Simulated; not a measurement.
**The vacancy V_N in AlN (P6_3mc) at charge −1**

Aim: the structure, spin and electronic states of V_N in AlN (P6_3mc) with charge −1. The model is a cell of 72 host atoms with 1 N taken out.

Program: an electronic-structure code. Level of theory: plane-wave PAW DFT, r2SCAN; relaxation and single points of a defect supercell at fixed charge in a uniform background. Results are calculated unless marked as measured.

## (1) Starting point

The cell holds 71 atoms: 36 Al and 35 N. Cell: a = 9.320 Å, b = 9.320 Å, c = 9.957 Å, α = 90.0°, β = 90.0°, γ = 120.0°. It derives from AlN (space group P6_3mc). Nearest the centre at fractional (0.556, 0.444, 0.440): Al26 at 1.89 Å, Al57 at 1.89 Å, Al34 at 1.89 Å, Al33 at 1.90 Å, N63 at 3.07 Å, N32 at 3.07 Å, N28 at 3.07 Å, N59 at 3.07 Å. The cell carries charge −1.

Structure file:

```xyz
71
Lattice="9.3201 0.0000 0.0000 -4.6600 8.0714 0.0000 0.0000 0.0000 9.9571" Properties=species:S:1:pos:R:3 pbc="T T T"
Al    1.5533    0.8968    2.4853
Al    0.0000    1.7937    4.9746
N     1.5533    0.8968    4.3851
N     0.0000    1.7937    1.8958
Al    1.5533    0.8968    7.4639
Al    0.0000    1.7937    9.9532
N     1.5533    0.8968    9.3637
N     0.0000    1.7937    6.8744
Al    0.0000    3.5873    2.4853
Al   -1.5533    4.4841    4.9746
N     0.0000    3.5873    4.3851
N    -1.5533    4.4841    1.8958
Al    0.0000    3.5873    7.4639
Al   -1.5533    4.4841    9.9532
N     0.0000    3.5873    9.3637
N    -1.5533    4.4841    6.8744
Al   -1.5533    6.2778    2.4853
Al   -3.1067    7.1746    4.9746
N    -1.5533    6.2778    4.3851
N    -3.1067    7.1746    1.8958
Al   -1.5533    6.2778    7.4639
Al   -3.1067    7.1746    9.9532
N    -1.5533    6.2778    9.3637
N    -3.1067    7.1746    6.8744
Al    4.6600    0.8968    2.4853
Al    3.1067    1.7937    4.9746
N     4.6600    0.8968    4.3851
N     3.1067    1.7937    1.8958
Al    4.6600    0.8968    7.4639
Al    3.1067    1.7937    9.9532
N     4.6600    0.8968    9.3637
N     3.1067    1.7937    6.8744
Al    3.1067    3.5873    2.4853
Al    1.5533    4.4841    4.9746
N     1.5533    4.4841    1.8958
Al    3.1067    3.5873    7.4639
Al    1.5533    4.4841    9.9532
N     3.1067    3.5873    9.3637
N     1.5533    4.4841    6.8744
Al    1.5533    6.2778    2.4853
Al    0.0000    7.1746    4.9746
N     1.5533    6.2778    4.3851
N     0.0000    7.1746    1.8958
Al    1.5533    6.2778    7.4639
Al    0.0000    7.1746    9.9532
N     1.5533    6.2778    9.3637
N     0.0000    7.1746    6.8744
Al    7.7667    0.8968    2.4853
Al    6.2134    1.7937    4.9746
N     7.7667    0.8968    4.3851
N     6.2134    1.7937    1.8958
Al    7.7667    0.8968    7.4639
Al    6.2134    1.7937    9.9532
N     7.7667    0.8968    9.3637
N     6.2134    1.7937    6.8744
Al    6.2134    3.5873    2.4853
Al    4.6600    4.4841    4.9746
N     6.2134    3.5873    4.3851
N     4.6600    4.4841    1.8958
Al    6.2134    3.5873    7.4639
Al    4.6600    4.4841    9.9532
N     6.2134    3.5873    9.3637
N     4.6600    4.4841    6.8744
Al    4.6600    6.2778    2.4853
Al    3.1067    7.1746    4.9746
N     4.6600    6.2778    4.3851
N     3.1067    7.1746    1.8958
Al    4.6600    6.2778    7.4639
Al    3.1067    7.1746    9.9532
N     4.6600    6.2778    9.3637
N     3.1067    7.1746    6.8744
```

Screening for the image-charge correction: ε∞ = (4.48, 4.48, 4.71), ε0 = (8.13, 8.13, 9.66), from a response run on this crystal (DFPT, PBEsol) at that run's own cell.

The cell's shortest repeat is 9.3 Å.

## (2) Relaxing the atoms, r2SCAN

Each atom starts 0.05 Å or so off its site in a random direction: a symmetric start keeps its symmetry, and would miss off-centre moves and Jahn–Teller distortions. Forces are taken at one point at (¼, ¼, ¼). The cell holds 1 electron more than the neutral one, with a uniform background that keeps it neutral on the whole.

A first try with fixed occupations did not converge (60 cycles in all, 50 s). This run has a Fermi–Dirac width of 0.01 eV.

qm1.relax_smeared/input.yaml reads:

```yaml
crystal:
  lattice:
    - [9.32008818, 9.0e-08, 0.0]
    - [-4.66004417, 8.07143309, 0.0]
    - [0.0, 0.0, 9.95712071]
  atoms:
    - { symbol: Al, position: [0.22222222, 0.11111111, 0.24960226] }
    - { symbol: Al, position: [0.11111111, 0.22222222, 0.49960226] }
    - { symbol: "N", position: [0.22222222, 0.11111111, 0.44039774] }
    - { symbol: "N", position: [0.11111111, 0.22222222, 0.19039774] }
    - { symbol: Al, position: [0.22222222, 0.11111111, 0.74960226] }
    - { symbol: Al, position: [0.11111111, 0.22222222, 0.99960226] }
    - { symbol: "N", position: [0.22222222, 0.11111111, 0.94039774] }
    - { symbol: "N", position: [0.11111111, 0.22222222, 0.69039774] }
    - { symbol: Al, position: [0.22222222, 0.44444444, 0.24960226] }
    - { symbol: Al, position: [0.11111111, 0.55555556, 0.49960226] }
    - { symbol: "N", position: [0.22222222, 0.44444444, 0.44039774] }
    - { symbol: "N", position: [0.11111111, 0.55555556, 0.19039774] }
    - { symbol: Al, position: [0.22222222, 0.44444444, 0.74960226] }
    - { symbol: Al, position: [0.11111111, 0.55555556, 0.99960226] }
    - { symbol: "N", position: [0.22222222, 0.44444444, 0.94039774] }
    - { symbol: "N", position: [0.11111111, 0.55555556, 0.69039774] }
    - { symbol: Al, position: [0.22222222, 0.77777778, 0.24960226] }
    - { symbol: Al, position: [0.11111111, 0.88888889, 0.49960226] }
    - { symbol: "N", position: [0.22222222, 0.77777778, 0.44039774] }
    - { symbol: "N", position: [0.11111111, 0.88888889, 0.19039774] }
    - { symbol: Al, position: [0.22222222, 0.77777778, 0.74960226] }
    - { symbol: Al, position: [0.11111111, 0.88888889, 0.99960226] }
    - { symbol: "N", position: [0.22222222, 0.77777778, 0.94039774] }
    - { symbol: "N", position: [0.11111111, 0.88888889, 0.69039774] }
    - { symbol: Al, position: [0.55555556, 0.11111111, 0.24960226] }
    - { symbol: Al, position: [0.44444444, 0.22222222, 0.49960226] }
    - { symbol: "N", position: [0.55555556, 0.11111111, 0.44039774] }
    - { symbol: "N", position: [0.44444444, 0.22222222, 0.19039774] }
    - { symbol: Al, position: [0.55555556, 0.11111111, 0.74960226] }
    - { symbol: Al, position: [0.44444444, 0.22222222, 0.99960226] }
    - { symbol: "N", position: [0.55555556, 0.11111111, 0.94039774] }
    - { symbol: "N", position: [0.44444444, 0.22222222, 0.69039774] }
    - { symbol: Al, position: [0.55555556, 0.44444444, 0.24960226] }
    - { symbol: Al, position: [0.44444444, 0.55555556, 0.49960226] }
    - { symbol: "N", position: [0.44444444, 0.55555556, 0.19039774] }
    - { symbol: Al, position: [0.55555556, 0.44444444, 0.74960226] }
    - { symbol: Al, position: [0.44444444, 0.55555556, 0.99960226] }
    - { symbol: "N", position: [0.55555556, 0.44444444, 0.94039774] }
    - { symbol: "N", position: [0.44444444, 0.55555556, 0.69039774] }
    - { symbol: Al, position: [0.55555556, 0.77777778, 0.24960226] }
    - { symbol: Al, position: [0.44444444, 0.88888889, 0.49960226] }
    - { symbol: "N", position: [0.55555556, 0.77777778, 0.44039774] }
    - { symbol: "N", position: [0.44444444, 0.88888889, 0.19039774] }
    - { symbol: Al, position: [0.55555556, 0.77777778, 0.74960226] }
    - { symbol: Al, position: [0.44444444, 0.88888889, 0.99960226] }
    - { symbol: "N", position: [0.55555556, 0.77777778, 0.94039774] }
    - { symbol: "N", position: [0.44444444, 0.88888889, 0.69039774] }
    - { symbol: Al, position: [0.88888889, 0.11111111, 0.24960226] }
    - { symbol: Al, position: [0.77777778, 0.22222222, 0.49960226] }
    - { symbol: "N", position: [0.88888889, 0.11111111, 0.44039774] }
    - { symbol: "N", position: [0.77777778, 0.22222222, 0.19039774] }
    - { symbol: Al, position: [0.88888889, 0.11111111, 0.74960226] }
    - { symbol: Al, position: [0.77777778, 0.22222222, 0.99960226] }
    - { symbol: "N", position: [0.88888889, 0.11111111, 0.94039774] }
    - { symbol: "N", position: [0.77777778, 0.22222222, 0.69039774] }
    - { symbol: Al, position: [0.88888889, 0.44444444, 0.24960226] }
    - { symbol: Al, position: [0.77777778, 0.55555556, 0.49960226] }
    - { symbol: "N", position: [0.88888889, 0.44444444, 0.44039774] }
    - { symbol: "N", position: [0.77777778, 0.55555556, 0.19039774] }
    - { symbol: Al, position: [0.88888889, 0.44444444, 0.74960226] }
    - { symbol: Al, position: [0.77777778, 0.55555556, 0.99960226] }
    - { symbol: "N", position: [0.88888889, 0.44444444, 0.94039774] }
    - { symbol: "N", position: [0.77777778, 0.55555556, 0.69039774] }
    - { symbol: Al, position: [0.88888889, 0.77777778, 0.24960226] }
    - { symbol: Al, position: [0.77777778, 0.88888889, 0.49960226] }
    - { symbol: "N", position: [0.88888889, 0.77777778, 0.44039774] }
    - { symbol: "N", position: [0.77777778, 0.88888889, 0.19039774] }
    - { symbol: Al, position: [0.88888889, 0.77777778, 0.74960226] }
    - { symbol: Al, position: [0.77777778, 0.88888889, 0.99960226] }
    - { symbol: "N", position: [0.88888889, 0.77777778, 0.94039774] }
    - { symbol: "N", position: [0.77777778, 0.88888889, 0.69039774] }
  host:
    repeats: [3, 3, 2]
    atoms:
      - { symbol: Al, position: [0.66666667, 0.33333333, 0.49920451] }
      - { symbol: Al, position: [0.33333333, 0.66666667, 0.99920451] }
      - { symbol: "N", position: [0.66666667, 0.33333333, 0.88079549] }
      - { symbol: "N", position: [0.33333333, 0.66666667, 0.38079549] }
total_charge: -1
basis:
  ecutwfc: 500
  xc_grid: 2
hamiltonian:
  xc: r2scan
kpoints:
  mp_grid: { grid: [1, 1, 1], shift: [0.25, 0.25, 0.25] }
scf:
  occupations: { method: fermi_dirac, width: 0.01 }
  max_iter: 60
output:
  forces: true
  charged_corrections:
    epsilon: [4.48, 4.48, 4.71]
    static_epsilon: [8.13, 8.13, 9.66]
    defect_position: [0.555556, 0.444444, 0.440398]
relax:
  f_tol: 0.02
  max_steps: 80
  random_displacement: { amplitude: 0.05, seed: 6716 }
checkpoint:
  write: "../qm1.relax_smeared.run"
  compress: false
  write_wavefunctions: true
  write_every: 100000
```

Command:

```
> dft run input.yaml --threads 4 --pin off --max-ram 7536MiB --backend cpu --events-out ev --progress --plain --runs-dir out
```

Numbers of over 12 decimals in the logs are rounded to 6 here.

The program printed:

```text
[... repeated set-up lines and file paths are left out, and long positions are rounded to six places ...]
Engine: dft, aarch64-unknown-linux-gnu
Pseudopotentials: kind: paw
Pseudopotential: Al, paw, valence charge 3, recommended cutoff 500 eV (meta_gga), Al.paw
Pseudopotential: N, paw, valence charge 5, recommended cutoff 500 eV (meta_gga), N.paw
Functional definition: r2SCAN
  parameter k0 = 0.174
  parameter k1 = 0.065
  parameter a1 = 4.9479
  exchange = r2scan_x(k0 = k0, k1 = k1, a1 = a1)
  correlation = r2scan_c
Crystal: 71 atoms, lattice volume = 749.039 Å³
Basis set: ecut = 500 eV, 18913 PW (Γ), exchange–correlation on 144×144×150 points (8 copies of the dense FFT grid, shifted against one another)
Bands: 213, of which v1, the nominal top of the filled ones, is band 142 counted from 1 (141 counted from 0)
Symmetry: 1 space group operations
k-points: 1
Non-local potential: Al, projectors of the file, l = 0: 2, l = 1: 2, l = 2: 1
Non-local potential: N, projectors of the file, l = 0: 2, l = 1: 2, l = 2: 1
PAW form: soft (Blöchl's): semilocal exchange-correlation on the pseudo side does not see the compensation charge
PAW frozen core: Al, regenerated for the run's functional (the file was generated under x = pbe(κ = 0.804, μ = 0.219515), c = pbe(β = 0.066725))
PAW frozen core: N, regenerated for the run's functional (the file was generated under x = pbe(κ = 0.804, μ = 0.219515), c = pbe(β = 0.066725))
PAW one-centre angular grid: Al, 302 points (default); XC on 160 Gauss nodes
PAW one-centre angular grid: N, 302 points (default); XC on 160 Gauss nodes
Initial density: superposition of atomic densities (neutral atoms scaled as one to the charged cell's electrons: chi_scale 0, normalization atom), corrected by the library's trained network
Initial wavefunctions: pseudopotential atomic-orbital guess
Functional: x = r2scan, c = r2scan; τ floored in thin density (d = 2e-4 eV/Å³)
SCF iter   1: F=—  HF=-33019.174150 eV  |F-HF|=—  |Δ(HF+E_count)|=         —  Δρ=1.09e-2  dr2=3.06e0  dr2_τ=5.03e0  ethr=1.77e-3  ⟨swp⟩=6.0  Hψ=970  notcnv=0  defer=35
preconditioner: auto → Resta (q_TF=auto, 2.321 Å⁻¹)  ε∞=3.7  [insulator: Δε(μ)=0.149 eV  Ē_g=13.994 eV  σ=0.010 eV  W_gap=1.00  n_scr=144 (ndim 8)  ℏωp=22.9 eV  f_vac=0.000  D(μ)=0.24/eV (n_scr^D=0)  ε∞_Penn≈3.7]
SCF iter   2: F=—  HF=-33021.165028 eV  |F-HF|=—  |Δ(HF+E_count)|=    1.99e0  Δρ=6.98e-3  dr2=6.73e-1  dr2_τ=2.32e-2  ethr=1.08e-3  ⟨swp⟩=3.0  Hψ=392  notcnv=0  defer=61
SCF iter   3: F=—  HF=-33021.151137 eV  |F-HF|=—  |Δ(HF+E_count)|=   1.39e-2  Δρ=4.23e-3  dr2=3.48e-1  dr2_τ=4.97e-3  ethr=2.37e-4  ⟨swp⟩=2.0  Hψ=257  notcnv=0  defer=61
SCF iter   4: F=—  HF=-33021.145379 eV  |F-HF|=—  |Δ(HF+E_count)|=   5.76e-3  Δρ=6.56e-3  dr2=7.67e-1  dr2_τ=6.95e-3  ethr=1.22e-4  ⟨swp⟩=3.0  Hψ=250  notcnv=0  defer=61
SCF iter   5: F=—  HF=-33021.110189 eV  |F-HF|=—  |Δ(HF+E_count)|=   3.52e-2  Δρ=3.49e-3  dr2=2.31e-1  dr2_τ=6.72e-4  ethr=1.22e-4  ⟨swp⟩=2.0  Hψ=246  notcnv=0  defer=61
SCF iter   6: F=—  HF=-33021.106862 eV  |F-HF|=—  |Δ(HF+E_count)|=   3.33e-3  Δρ=2.77e-3  dr2=1.15e-1  dr2_τ=9.74e-4  ethr=8.14e-5  ⟨swp⟩=2.0  Hψ=164  notcnv=0  defer=61
SCF iter   7: F=—  HF=-33021.103095 eV  |F-HF|=—  |Δ(HF+E_count)|=   3.77e-3  Δρ=1.07e-3  dr2=1.54e-2  dr2_τ=1.30e-4  ethr=4.05e-5  ⟨swp⟩=2.0  Hψ=153  notcnv=0  defer=61
SCF iter   8: F=—  HF=-33021.102682 eV  |F-HF|=—  |Δ(HF+E_count)|=   4.13e-4  Δρ=1.79e-4  dr2=7.75e-4  dr2_τ=1.74e-5  ethr=5.43e-6  ⟨swp⟩=2.0  Hψ=156  notcnv=0  defer=61
SCF iter   9: F=—  HF=-33021.102080 eV  |F-HF|=—  |Δ(HF+E_count)|=   6.02e-4  Δρ=1.42e-4  dr2=5.71e-4  dr2_τ=6.45e-6  ethr=2.73e-7  ⟨swp⟩=3.0  Hψ=319  notcnv=0  defer=61
SCF iter  10: F=—  HF=-33021.102061 eV  |F-HF|=—  |Δ(HF+E_count)|=   1.88e-5  Δρ=2.02e-4  dr2=7.48e-4  dr2_τ=4.01e-6  ethr=2.01e-7  ⟨swp⟩=2.0  Hψ=155  notcnv=0  defer=61
SCF iter  11: F=—  HF=-33021.102031 eV  |F-HF|=—  |Δ(HF+E_count)|=   3.02e-5  Δρ=3.84e-5  dr2=3.14e-5  dr2_τ=2.97e-7  ethr=2.01e-7  ⟨swp⟩=2.0  Hψ=153  notcnv=0  defer=61
SCF iter  12: F=-33021.102025 eV  HF=-33021.102028 eV  |F-HF|=3.26e-6  |Δ(HF+E_count)|=   2.91e-6  Δρ=1.62e-5  dr2=4.97e-6  dr2_τ=1.66e-7  ethr=3.52e-9  ⟨swp⟩=3.0  Hψ=501  notcnv=0
SCF 1 converged in 12 iterations: F = -33021.102025 eV  dr2 = 4.97e-6
  greatest PAW one-centre occupation: 0.801 electrons in one spin orbital (limit 2), on the N atom at site 65 (counted from 0), in its partial waves of l = 0
relax step   1: F+E_penalty+E_count = -33021.10202476 eV  Δ(F+E_penalty+E_count) = +0.000e0 eV  max|allowed force component| = 1.940e0 eV/Å  Δτ_max = 0.0000 Å  (12 SCF iters, dr2 threshold 1.00e-5 eV, accepted)
[...]
relax step   2: F+E_penalty+E_count = -33022.89877451 eV  Δ(F+E_penalty+E_count) = -1.797e0 eV  max|allowed force component| = 1.301e0 eV/Å  Δτ_max = 0.1422 Å  (10 SCF iters, dr2 threshold 1.00e-4 eV, accepted)
relax step   3: F+E_penalty+E_count = -33023.52082246 eV  Δ(F+E_penalty+E_count) = -6.220e-1 eV  max|allowed force component| = 1.675e0 eV/Å  Δτ_max = 0.2000 Å  (7 SCF iters, dr2 threshold 1.00e-4 eV, accepted)
[...]
relax step   8: F+E_penalty+E_count = -33024.15928115 eV  Δ(F+E_penalty+E_count) = -5.754e-2 eV  max|allowed force component| = 1.444e-1 eV/Å  Δτ_max = 0.0415 Å  (5 SCF iters, dr2 threshold 2.13e-5 eV, accepted)
relax step   9: F+E_penalty+E_count = -33024.00199848 eV  Δ(F+E_penalty+E_count) = +1.573e-1 eV  max|allowed force component| = 8.260e-1 eV/Å  Δτ_max = 0.1457 Å  (7 SCF iters, dr2 threshold 1.99e-6 eV, rejected (line search))
relax step  10: F+E_penalty+E_count = -33024.17818180 eV  Δ(F+E_penalty+E_count) = -1.890e-2 eV  max|allowed force component| = 7.228e-2 eV/Å  Δτ_max = 0.0362 Å  (8 SCF iters, accepted)
relax step  11: F+E_penalty+E_count = -33024.09016340 eV  Δ(F+E_penalty+E_count) = +8.802e-2 eV  max|allowed force component| = 6.462e-1 eV/Å  Δτ_max = 0.0962 Å  (7 SCF iters, dr2 threshold 4.99e-7 eV, rejected (line search))
relax step  12: F+E_penalty+E_count = -33024.18112386 eV  Δ(F+E_penalty+E_count) = -2.942e-3 eV  max|allowed force component| = 2.630e-2 eV/Å  Δτ_max = 0.0176 Å  (8 SCF iters, accepted)
[...]
relax step  13: F+E_penalty+E_count = -33024.18147304 eV  Δ(F+E_penalty+E_count) = -3.492e-4 eV  max|allowed force component| = 1.060e-2 eV/Å  Δτ_max = 0.0052 Å  (5 SCF iters, accepted)
NSCF: frozen V_eff on 1 k-points
the band table was solved once a step of the walk had ended and its energy, with any forces and stress, was formed, with the checks that follow a solve (1034 applications of the Hamiltonian). They found nothing against the state; [...]
iter 1 solved again at ethr=2.11e-11 eV; its pass at ethr=3.10e-3 eV (dr2=5.99e-8 eV) is discarded
SCF iter   1: F=—  HF=-33024.181473 eV  |F-HF|=—  |Δ(HF+E_count)|=         —  Δρ=2.88e-6  dr2=5.95e-8  dr2_τ=9.72e-9  ethr=2.11e-11  ⟨swp⟩=1.0  Hψ=591  notcnv=0
SCF iter   2: F=-33024.181473 eV  HF=-33024.181473 eV  |F-HF|=6.25e-9  |Δ(HF+E_count)|=  2.18e-11  Δρ=1.05e-6  dr2=8.06e-9  dr2_τ=1.52e-9  ethr=2.09e-11  ⟨swp⟩=3.0  Hψ=500  notcnv=0
SCF 14 converged in 2 iterations: F = -33024.181473 eV  dr2 = 8.06e-9
NSCF: frozen V_eff on 1 k-points
the band table was solved once a step of the walk had ended and its energy, with any forces and stress, was formed, with the checks that follow a solve (776 applications of the Hamiltonian). They found nothing against the state; [...]
SCF converged after 2 iterations
Free energy (F): -33024.181473 eV
Harris-Foulkes:  -33024.181473 eV  (|F-HF|=6.25e-9)
Internal energy: -33024.181473 eV  (E = F + TS)
E sigma→0 (E₀):  -33024.181473 eV
Fermi energy:    10.919812 eV
--- Per-component energies (eV) ---
  E_band       = 399.460660
  E_kinetic    = 5653.945731
  E_local      = -8052.022033  (includes V_loc(G=0)·N_el)
  E_nonlocal   = 1913.316034
  E_hartree    = 2850.026152
  E_xc         = -3505.632299
  E_vxc        = -4214.903006  (∫ρ·V_xc dr)
  E_paw        = -21559.671474  (= ΣΔE_a)
  E_vpaw       = -826.958608  (= ΣTr[D̂ρ^β])
  E_aug_tail   = 0.000653  (compensation charges beyond the density's cutoff)
  E_vtau       = 226.029746  (kinetic-family band-sum trace: ∫τ·v_τ [+ j·A + Jᵃ·Aᵃ] dr)
  E_ewald      = -10320.945586
  E_core_change = -3.198650  (= ΣΔE_core)
  E_smearing   = -0.000000  (= −TS)
  E_closure    = 0.000000  (closes the sum)
  E_deformation_potential = -17.095867  (in the stress; not in F)
  Σ components = -33024.181473   (vs F -33024.181473, Δ=0.00e0)
--- Forces (eV/Å), atoms counted from 1 ---
  atom   1  Al    -0.00004995    -0.00018279    -0.00056285
  atom   2  Al    -0.00859665    -0.00364744     0.00036385
  [... 23 atoms left out ...]
  atom  26  Al     0.00709832    -0.00845887     0.00586253
  [... 1 atom left out ...]
  atom  28  N      0.00222147    -0.00116424     0.00578207
  [... 3 atoms left out ...]
  atom  32  N     -0.00392779    -0.00313645     0.00277468
  atom  33  Al    -0.00382832     0.00508920    -0.00575773
  atom  34  Al    -0.00151480     0.00192697    -0.00160964
  atom  35  N     -0.00130051     0.00213232     0.00077657
  [... 3 atoms left out ...]
  atom  39  N      0.00201382    -0.00072505     0.00131586
  [... 17 atoms left out ...]
  atom  57  Al     0.00819349    -0.00384579     0.00244346
  [... 1 atom left out ...]
  atom  59  N     -0.00147737    -0.00158004     0.00718215
  [... 3 atoms left out ...]
  atom  63  N     -0.00270817     0.00184705     0.00475322
  [... 8 atoms left out ...]
  max |Σ_I F_I| component: 5.32e-2 eV/Å
--- Charged-cell corrections in eV (Makov–Payne, q = -1.000 e, ε = [8.130, 8.130, 9.660]) ---
  F (periodic)     = -33024.181473  (uncorrected; the corrections below are reported, never added to it)
  E_corr1          = +0.263119  (monopole, q²α_M/2ε̄L, of the cell on which ε is isotropic)
  F Makov-Payne    = -33023.918354  (F + E_corr1; no measured alignment; for a localised charge, not one spread in a band: unchecked)
  no potential alignment in this run, which stands beside a crystal: run the host's input off dft write-host-input, and read the two finished runs by dft place-levels (neither reads a slab, a wire or a sheet, whose cell leaves a vacuum)
--- Band table (eV) ---
  k-point 0: bands = ["-8.8478", "-8.5534", "-8.4804", "-8.3747", [... 205 left out ...] "17.6645", "17.6852", "17.7102", "17.9778"]
--- Relaxed structure (13 steps of the walk, 10 accepted, 0 SCFs on fresh bases) ---
  F+E_penalty+E_count = -33024.18147304 eV   max|allowed force component| = 1.060e-2 eV/Å
  atoms:
    - { symbol: Al, position: [0.224985, 0.113699, 0.251015] }
    - { symbol: Al, position: [0.111332, 0.222051, 0.500126] }
    [... 23 atoms left out ...]
    - { symbol: Al, position: [0.432022, 0.232690, 0.509795] }
    [... 1 atom left out ...]
    - { symbol: N, position: [0.449468, 0.229994, 0.193490] }
    [... 3 atoms left out ...]
    - { symbol: N, position: [0.438053, 0.211863, 0.700272] }
    - { symbol: Al, position: [0.578716, 0.459395, 0.254039] }
    - { symbol: Al, position: [0.436232, 0.530378, 0.506180] }
    - { symbol: N, position: [0.447923, 0.554105, 0.191094] }
    [... 3 atoms left out ...]
    - { symbol: N, position: [0.439710, 0.557239, 0.697497] }
    [... 17 atoms left out ...]
    - { symbol: Al, position: [0.767491, 0.553267, 0.480290] }
    [... 1 atom left out ...]
    - { symbol: N, position: [0.794286, 0.563335, 0.176317] }
    [... 3 atoms left out ...]
    - { symbol: N, position: [0.770344, 0.551779, 0.679996] }
    [... 8 atoms left out ...]
```

The job ended after 2.8 min (4 threads of Arm Neoverse V1, shared host; peak memory 1.6 GiB; 11 min of CPU time).

(Continued in part 2 of 2.)

[Logs are printed without paths, hosts, clocks, repeated set-up lines and the standing remarks that a program may print on its own settings, such as how far it seeks lower states.]

[Hosts, paths, dates, database ids (printed as entryN), source tags and the programs' standing remarks are cut or masked in the printed files.]

[A defect's name tells the site on which it was built; relaxed atoms can leave that site.]

[For some hosts the program warned that the k-mesh of the response run may be too coarse for force constants and the static dielectric constant; such warnings are not shown here.]
